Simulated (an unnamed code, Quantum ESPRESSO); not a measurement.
# NaHO: band edges in two programs, part 2 of 4

How far can the band-edge numbers of NaHO be trusted? Compute them twice, with different programs.

Quantum ESPRESSO 7.5 and the unnamed code; DFT PBEsol, scalar-relativistic, plane waves, GBRV ultrasoft pseudopotentials (the session's first sound run).

So far, gap on the ground-state mesh (eV): step 2 (ground state, Quantum ESPRESSO) 3.36.

### Step 3. Bands over the whole zone, Quantum ESPRESSO

A mesh of 12×12×12 points at fixed density shows where the extrema lie and feeds the interpolation.

Input file nscf.in:

```
&CONTROL
  verbosity = 'high'
  calculation = 'nscf'
  prefix      = 'x'
  outdir      = './tmp'
  pseudo_dir  = './pseudo'
/
&SYSTEM
  nbnd = 17
  ibrav       = 0
  nat         = 3
  ntyp        = 3
  ecutwfc     = 45.0
  ecutrho     = 270.0
  occupations = 'fixed'
/
&ELECTRONS
  diago_full_acc = .true.
  diago_thr_init = 1.0d-9
  conv_thr         = 1.0d-12
  mixing_beta      = 0.7
  electron_maxstep = 100
/
ATOMIC_SPECIES
 Na     22.9898  Na.upf
 H       1.0080  H.upf
 O      15.9990  O.upf
CELL_PARAMETERS angstrom
     1.878585722    1.084601972    2.464247076
    -1.878585722    1.084601972    2.464247076
     0.000000000   -2.169203944    2.464247076
ATOMIC_POSITIONS crystal
 Na     0.017085973   0.017085973   0.017085973
 H      0.614552942   0.614552942   0.614552942
 O      0.481566085   0.481566085   0.481566085
K_POINTS automatic
 12 12 12 0 0 0
```

Started as:

```bash
OMP_NUM_THREADS=1 mpirun -n 4 pw.x -nk 4 -in nscf.in > nscf.out
```

The program printed:

```text
[banner, memory and clock lines left out]
Program PWSCF v.7.5

     Atomic positions and unit cell read from directory:
     ./tmp/x.save/

     Message from routine setup:
     using ibrav=0 with symmetry is DISCOURAGED, use correct ibrav instead

     G-vector sticks info

     bravais-lattice index     =            0
     lattice parameter (alat)  =       6.2039  a.u.
     unit-cell volume          =     203.2982 (a.u.)^3
     number of atoms/cell      =            3
     number of atomic types    =            3
     number of electrons       =        16.00
     number of Kohn-Sham states=           17
     kinetic-energy cutoff     =      45.0000  Ry
     charge density cutoff     =     270.0000  Ry
     Exchange-correlation= SLA  PW   PSX  PSC
                           (   1   4  10   8   0   0   0)

     celldm(1)=   6.203934  celldm(2)=   0.000000  celldm(3)=   0.000000
     celldm(4)=   0.000000  celldm(5)=   0.000000  celldm(6)=   0.000000

     crystal axes: (cart. coord. in units of alat)
               a(1) = (   0.572220   0.330371   0.750613 )
               a(2) = (  -0.572220   0.330371   0.750613 )
               a(3) = (   0.000000  -0.660742   0.750613 )

     reciprocal axes: (cart. coord. in units 2 pi/alat)
               b(1) = (  0.873790  0.504483  0.444082 )
               b(2) = ( -0.873790  0.504483  0.444082 )
               b(3) = (  0.000000 -1.008966  0.444082 )

     PseudoPot. # 1 for Na read from file:
     ./pseudo/Na.upf
     Pseudo is Ultrasoft, Zval =  9.0
     Using radial grid of  819 points,  5 beta functions with:
                l(1) =   0
                l(2) =   0
                l(3) =   1
                l(4) =   1
                l(5) =   2
     Q(r) pseudized with  8 coefficients,  rinner =    1.250   1.250   1.250
                                                       1.250   1.250

     PseudoPot. # 2 for H  read from file:
     ./pseudo/H.upf
     Pseudo is Ultrasoft, Zval =  1.0
     Using radial grid of  615 points,  2 beta functions with:
                l(1) =   0
                l(2) =   0
     Q(r) pseudized with  8 coefficients,  rinner =    0.700

     PseudoPot. # 3 for O  read from file:
     ./pseudo/O.upf
     Pseudo is Ultrasoft + core correction, Zval =  6.0
     Using radial grid of  737 points,  5 beta functions with:
                l(1) =   0
                l(2) =   0
                l(3) =   1
                l(4) =   1
                l(5) =   2
     Q(r) pseudized with  8 coefficients,  rinner =    0.900   0.900   0.900
                                                       0.900   0.900

     atomic species   valence    mass     pseudopotential
     Na                9.00    22.98980     Na( 1.00)
     H                 1.00     1.00800     H ( 1.00)
     O                 6.00    15.99900     O ( 1.00)

      6 Sym. Ops. (no inversion) found

   Cartesian axes

     site n.     atom                  positions (alat units)
         1        Na     tau(   1) = (  -0.0000000  -0.0000000   0.0384749  )
         2        H      tau(   2) = (   0.0000000  -0.0000000   1.3838740  )
         3        O      tau(   3) = (   0.0000000   0.0000000   1.0844090  )

   Crystallographic axes

     site n.     atom                  positions (cryst. coord.)
         1        Na     tau(   1) = (  0.0170860  0.0170860  0.0170860  )
         2        H      tau(   2) = (  0.6145529  0.6145529  0.6145529  )
         3        O      tau(   3) = (  0.4815661  0.4815661  0.4815661  )

     number of k points=   189
                       cart. coord. in units 2pi/alat
        k(    1) = (   0.0000000   0.0000000   0.0000000), wk =   0.0011574
        k(    2) = (   0.0000000  -0.0840805   0.0370068), wk =   0.0069444
        k(    3) = (   0.0000000  -0.1681610   0.0740136), wk =   0.0069444
        k(    4) = (   0.0000000  -0.2522416   0.1110204), wk =   0.0069444
        k(    5) = (   0.0000000  -0.3363221   0.1480272), wk =   0.0069444
        k(    6) = (   0.0000000  -0.4204026   0.1850340), wk =   0.0069444
        [...]

                       cryst. coord.
        k(    1) = (   0.0000000   0.0000000   0.0000000), wk =   0.0011574
        k(    2) = (  -0.0000000  -0.0000000   0.0833333), wk =   0.0069444
        k(    3) = (  -0.0000000  -0.0000000   0.1666667), wk =   0.0069444
        k(    4) = (   0.0000000   0.0000000   0.2500000), wk =   0.0069444
        k(    5) = (  -0.0000000  -0.0000000   0.3333333), wk =   0.0069444
        k(    6) = (   0.0000000   0.0000000   0.4166667), wk =   0.0069444
        [...]

     Dense  grid:    15211 G-vectors     FFT dimensions: (  36,  36,  36)

     Smooth grid:     8275 G-vectors     FFT dimensions: (  27,  27,  27)

     Check: negative core charge=   -0.000003

     The potential is recalculated from file :
     ./tmp/x.save/charge-density

     Starting wfcs are   10 randomized atomic wfcs +    7 random wfcs

     Band Structure Calculation
     Davidson diagonalization with overlap

     Computing kpt #:     1  of    48 on this pool

     Computing kpt #:     2  of    48 on this pool

     Computing kpt #:     3  of    48 on this pool

     Computing kpt #:     4  of    48 on this pool

     Computing kpt #:     5  of    48 on this pool

     Computing kpt #:     6  of    48 on this pool

     Computing kpt #:     7  of    48 on this pool

     Computing kpt #:     8  of    48 on this pool

     Computing kpt #:     9  of    48 on this pool

     Computing kpt #:    10  of    48 on this pool

     Computing kpt #:    11  of    48 on this pool

     Computing kpt #:    12  of    48 on this pool

     Computing kpt #:    13  of    48 on this pool

     Computing kpt #:    14  of    48 on this pool

     Computing kpt #:    15  of    48 on this pool

     Computing kpt #:    16  of    48 on this pool

[...]
Computing kpt #:    41  of    48 on this pool

     Computing kpt #:    42  of    48 on this pool

     Computing kpt #:    43  of    48 on this pool

     Computing kpt #:    44  of    48 on this pool

     Computing kpt #:    45  of    48 on this pool

     Computing kpt #:    46  of    48 on this pool

     Computing kpt #:    47  of    48 on this pool

     Computing kpt #:    48  of    48 on this pool

     ethr =  1.00E-09,  avg # of iterations = 23.7

     End of band structure calculation

          k = 0.0000 0.0000 0.0000 (  1047 PWs)   bands (ev):

   -46.9025 -18.9725 -18.9725 -18.9560 -15.1820  -1.3260   1.9091   1.9091
     5.2661  15.0657  15.0657  15.4698  19.5330  20.5888  20.5888  23.0173
    23.0173

          k = 0.0000-0.0841 0.0370 (  1049 PWs)   bands (ev):

   -46.9021 -18.9830 -18.9723 -18.9578 -15.1545  -1.3776   1.7320   1.9018
     5.5287  14.3871  15.1530  15.9245  19.5927  20.2497  21.1070  22.9771
    23.3835

          k = 0.0000-0.1682 0.0740 (  1043 PWs)   bands (ev):

   -46.9010 -19.0134 -18.9718 -18.9603 -15.0795  -1.5279   1.3575   1.8820
     6.1557  13.4711  15.3882  16.3601  19.6566  19.7468  22.1936  23.1211
    24.0292

          k = 0.0000-0.2522 0.1110 (  1038 PWs)   bands (ev):

   -46.8996 -19.0545 -18.9712 -18.9628 -14.9768  -1.7532   0.9986   1.8552
     6.9071  12.6371  15.6850  16.6870  19.2277  20.0278  22.2846  24.3868
    24.5138

     [... levels at further points cut ...]
          k = 0.0000 0.0000-0.6661 (  1054 PWs)   bands (ev):

   -46.8904 -19.1035 -18.9972 -18.9972 -14.5510  -3.3236   1.2996   1.2996
     9.0934  12.2375  15.3248  15.3248  19.7421  19.8460  19.8460  20.3741
    28.2205

     highest occupied, lowest unoccupied level (ev):     1.9091    5.2661

     XML data file, pseudopotentials, collected wavefunctions
```

Numbers from this step:

```
gap on the band mesh : 3.357 eV
```

### Step 4. Effective masses, Quantum ESPRESSO

Central differences along 13 directions give the curvature at each extremum. Two step lengths are used, which the caption names.

bands.in, as its differences from nscf.in of step 3:

```diff
@@ -2,3 +2,3 @@
   verbosity = 'high'
-  calculation = 'nscf'
+  calculation = 'bands'
   prefix      = 'x'
@@ -35,3 +35,12 @@
  O      0.481566085   0.481566085   0.481566085
-K_POINTS automatic
- 12 12 12 0 0 0
+K_POINTS crystal
+ 106
+   0.000000000  0.000000000  0.000000000 1
+   0.002391890 -0.002391890  0.000000000 1
+   0.001380958  0.001380958 -0.002761916 1
+   0.003137577  0.003137577  0.003137577 1
+   0.002667806 -0.000714837 -0.001952970 1
+   0.000714837 -0.002667806  0.001952970 1
+   0.003909923  0.000527280  0.002218602 1
+  -0.000527280 -0.003909923 -0.002218602 1
+      [... 98 more points cut here ...]
```

Started as:

```bash
OMP_NUM_THREADS=1 mpirun -n 4 pw.x -nk 4 -in bands.in > bands.out
```

The program printed:

```text
[banner, memory and clock lines left out]
Program PWSCF v.7.5

     Atomic positions and unit cell read from directory:
     ./tmp/x.save/

     Message from routine setup:
     using ibrav=0 with symmetry is DISCOURAGED, use correct ibrav instead

     G-vector sticks info

     bravais-lattice index     =            0
     lattice parameter (alat)  =       6.2039  a.u.
     unit-cell volume          =     203.2982 (a.u.)^3
     number of atoms/cell      =            3
     number of atomic types    =            3
     number of electrons       =        16.00
     number of Kohn-Sham states=           17
     kinetic-energy cutoff     =      45.0000  Ry
     charge density cutoff     =     270.0000  Ry
     Exchange-correlation= SLA  PW   PSX  PSC
                           (   1   4  10   8   0   0   0)

     celldm(1)=   6.203934  celldm(2)=   0.000000  celldm(3)=   0.000000
     celldm(4)=   0.000000  celldm(5)=   0.000000  celldm(6)=   0.000000

     crystal axes: (cart. coord. in units of alat)
               a(1) = (   0.572220   0.330371   0.750613 )
               a(2) = (  -0.572220   0.330371   0.750613 )
               a(3) = (   0.000000  -0.660742   0.750613 )

     reciprocal axes: (cart. coord. in units 2 pi/alat)
               b(1) = (  0.873790  0.504483  0.444082 )
               b(2) = ( -0.873790  0.504483  0.444082 )
               b(3) = (  0.000000 -1.008966  0.444082 )

     PseudoPot. # 1 for Na read from file:
     ./pseudo/Na.upf
     Pseudo is Ultrasoft, Zval =  9.0
     Using radial grid of  819 points,  5 beta functions with:
                l(1) =   0
                l(2) =   0
                l(3) =   1
                l(4) =   1
                l(5) =   2
     Q(r) pseudized with  8 coefficients,  rinner =    1.250   1.250   1.250
                                                       1.250   1.250

     PseudoPot. # 2 for H  read from file:
     ./pseudo/H.upf
     Pseudo is Ultrasoft, Zval =  1.0
     Using radial grid of  615 points,  2 beta functions with:
                l(1) =   0
                l(2) =   0
     Q(r) pseudized with  8 coefficients,  rinner =    0.700

     PseudoPot. # 3 for O  read from file:
     ./pseudo/O.upf
     Pseudo is Ultrasoft + core correction, Zval =  6.0
     Using radial grid of  737 points,  5 beta functions with:
                l(1) =   0
                l(2) =   0
                l(3) =   1
                l(4) =   1
                l(5) =   2
     Q(r) pseudized with  8 coefficients,  rinner =    0.900   0.900   0.900
                                                       0.900   0.900

     atomic species   valence    mass     pseudopotential
     Na                9.00    22.98980     Na( 1.00)
     H                 1.00     1.00800     H ( 1.00)
     O                 6.00    15.99900     O ( 1.00)

      6 Sym. Ops. (no inversion) found

   Cartesian axes

     site n.     atom                  positions (alat units)
         1        Na     tau(   1) = (  -0.0000000  -0.0000000   0.0384749  )
         2        H      tau(   2) = (   0.0000000  -0.0000000   1.3838740  )
         3        O      tau(   3) = (   0.0000000   0.0000000   1.0844090  )

   Crystallographic axes

     site n.     atom                  positions (cryst. coord.)
         1        Na     tau(   1) = (  0.0170860  0.0170860  0.0170860  )
         2        H      tau(   2) = (  0.6145529  0.6145529  0.6145529  )
         3        O      tau(   3) = (  0.4815661  0.4815661  0.4815661  )

     number of k points=   106
                       cart. coord. in units 2pi/alat
        k(    1) = (   0.0000000   0.0000000   0.0000000), wk =   0.0188679
        k(    2) = (   0.0041800  -0.0000000   0.0000000), wk =   0.0188679
        k(    3) = (   0.0000000   0.0041800  -0.0000000), wk =   0.0188679
        k(    4) = (  -0.0000000  -0.0000000   0.0041800), wk =   0.0188679
        k(    5) = (   0.0029557   0.0029557  -0.0000000), wk =   0.0188679
        k(    6) = (   0.0029557  -0.0029557   0.0000000), wk =   0.0188679
        [...]

                       cryst. coord.
        k(    1) = (   0.0000000   0.0000000   0.0000000), wk =   0.0188679
        k(    2) = (   0.0023919  -0.0023919   0.0000000), wk =   0.0188679
        k(    3) = (   0.0013810   0.0013810  -0.0027619), wk =   0.0188679
        k(    4) = (   0.0031376   0.0031376   0.0031376), wk =   0.0188679
        k(    5) = (   0.0026678  -0.0007148  -0.0019530), wk =   0.0188679
        k(    6) = (   0.0007148  -0.0026678   0.0019530), wk =   0.0188679
        [...]

     Dense  grid:    15211 G-vectors     FFT dimensions: (  36,  36,  36)

     Smooth grid:     8275 G-vectors     FFT dimensions: (  27,  27,  27)

     Check: negative core charge=   -0.000003

     The potential is recalculated from file :
     ./tmp/x.save/charge-density

     Starting wfcs are   10 randomized atomic wfcs +    7 random wfcs

     Band Structure Calculation
     Davidson diagonalization with overlap

     Computing kpt #:     1  of    27 on this pool

     Computing kpt #:     2  of    27 on this pool

     Computing kpt #:     3  of    27 on this pool

     Computing kpt #:     4  of    27 on this pool

     Computing kpt #:     5  of    27 on this pool

     Computing kpt #:     6  of    27 on this pool

     Computing kpt #:     7  of    27 on this pool

     Computing kpt #:     8  of    27 on this pool

     Computing kpt #:     9  of    27 on this pool

     Computing kpt #:    10  of    27 on this pool

     Computing kpt #:    11  of    27 on this pool

     Computing kpt #:    12  of    27 on this pool

     Computing kpt #:    13  of    27 on this pool

     Computing kpt #:    14  of    27 on this pool

     Computing kpt #:    15  of    27 on this pool

     Computing kpt #:    16  of    27 on this pool

[...]
Computing kpt #:    20  of    27 on this pool

     Computing kpt #:    21  of    27 on this pool

     Computing kpt #:    22  of    27 on this pool

     Computing kpt #:    23  of    27 on this pool

     Computing kpt #:    24  of    27 on this pool

     Computing kpt #:    25  of    27 on this pool

     Computing kpt #:    26  of    27 on this pool

     Computing kpt #:    27  of    27 on this pool

     ethr =  1.00E-09,  avg # of iterations = 18.7

     End of band structure calculation

          k = 0.0000 0.0000 0.0000 (  1047 PWs)   bands (ev):

   -46.9025 -18.9725 -18.9725 -18.9560 -15.1820  -1.3260   1.9091   1.9091
     5.2661  15.0657  15.0657  15.4698  19.5330  20.5888  20.5888  23.0173
    23.0173

          k = 0.0042-0.0000 0.0000 (  1047 PWs)   bands (ev):

   -46.9025 -18.9725 -18.9725 -18.9560 -15.1820  -1.3261   1.9086   1.9090
     5.2667  15.0619  15.0658  15.4732  19.5328  20.5887  20.5896  23.0173
    23.0178

          k = 0.0000 0.0042-0.0000 (  1047 PWs)   bands (ev):

   -46.9025 -18.9725 -18.9725 -18.9560 -15.1820  -1.3261   1.9086   1.9090
     5.2667  15.0619  15.0658  15.4732  19.5328  20.5887  20.5896  23.0173
    23.0178

          k =-0.0000-0.0000 0.0042 (  1047 PWs)   bands (ev):

   -46.9025 -18.9725 -18.9725 -18.9560 -15.1820  -1.3263   1.9090   1.9090
     5.2666  15.0659  15.0659  15.4683  19.5345  20.5876  20.5876  23.0185
    23.0185

     [... levels at further points cut ...]
          k = 0.0091-0.0091-0.0091 (  1049 PWs)   bands (ev):

   -46.9025 -18.9728 -18.9725 -18.9561 -15.1812  -1.3280   1.9042   1.9088
     5.2741  15.0329  15.0685  15.4932  19.5388  20.5727  20.6011  23.0179
    23.0325

     XML data file, pseudopotentials, collected wavefunctions
```

Numbers from this step:

```yaml
gap: 3.357 eV
least_direct_gap_at_the_extrema: 3.357 eV
```

Principal masses from central differences at 0.008 and 0.03 1/Å; none where several bands meet, where no mass tensor could be fitted or where the gap at the point is too small for a parabola; 0.04 and 0.08 1/Å away from Γ, extrapolated to zero step, since the plane-wave count jumps with k. Band extrema:

```
      band  point  k1  k2  k3  valleys in the zone  degeneracy  E - E_VBM (eV)  direct gap there (eV)  m1 (m_e)  m2 (m_e)  m3 (m_e)  DOS mass of one valley (m_e)  conductivity mass (m_e)  non-parabolicity (1/eV)
conduction      Γ   0   0   0                    1           1           3.357                  3.357     0.407     0.407     0.476                         0.429                    0.428                        -
   valence      Γ   0   0   0                    1           2               0                  3.357         -         -         -                             -                        -                        -
```

Cartesian directions of the cell. Directional masses, by row:

```
      band  point  branch from the edge  offset from the edge (eV)  m along 100 (m_e)  m along 010 (m_e)  m along 001 (m_e)  m along 110 (m_e)  m along 101 (m_e)  m along 011 (m_e)  m along 111 (m_e)
conduction      Γ                     1                          0              0.407              0.407              0.476              0.407              0.439              0.439              0.428
   valence      Γ                     1                          0               5.79                5.7               3.71                5.8               5.34               2.58               12.2
   valence      Γ                     2                          0              0.558              0.558               3.71              0.558              0.942               1.17              0.713
```

The refined gap is 3.357 eV, within a few meV of the value on the ground-state mesh.

[end of part 2 of 4]

[Launcher and loader lines and one remark on files are left out of these logs.]

[Logs are printed without paths, hosts, clocks, repeated set-up lines and the standing remarks that a program may print on its own settings, such as how far it seeks lower states.]

[Hosts, paths, dates, database ids (printed as entryN), source tags and the programs' standing remarks are cut or masked in the printed files.]
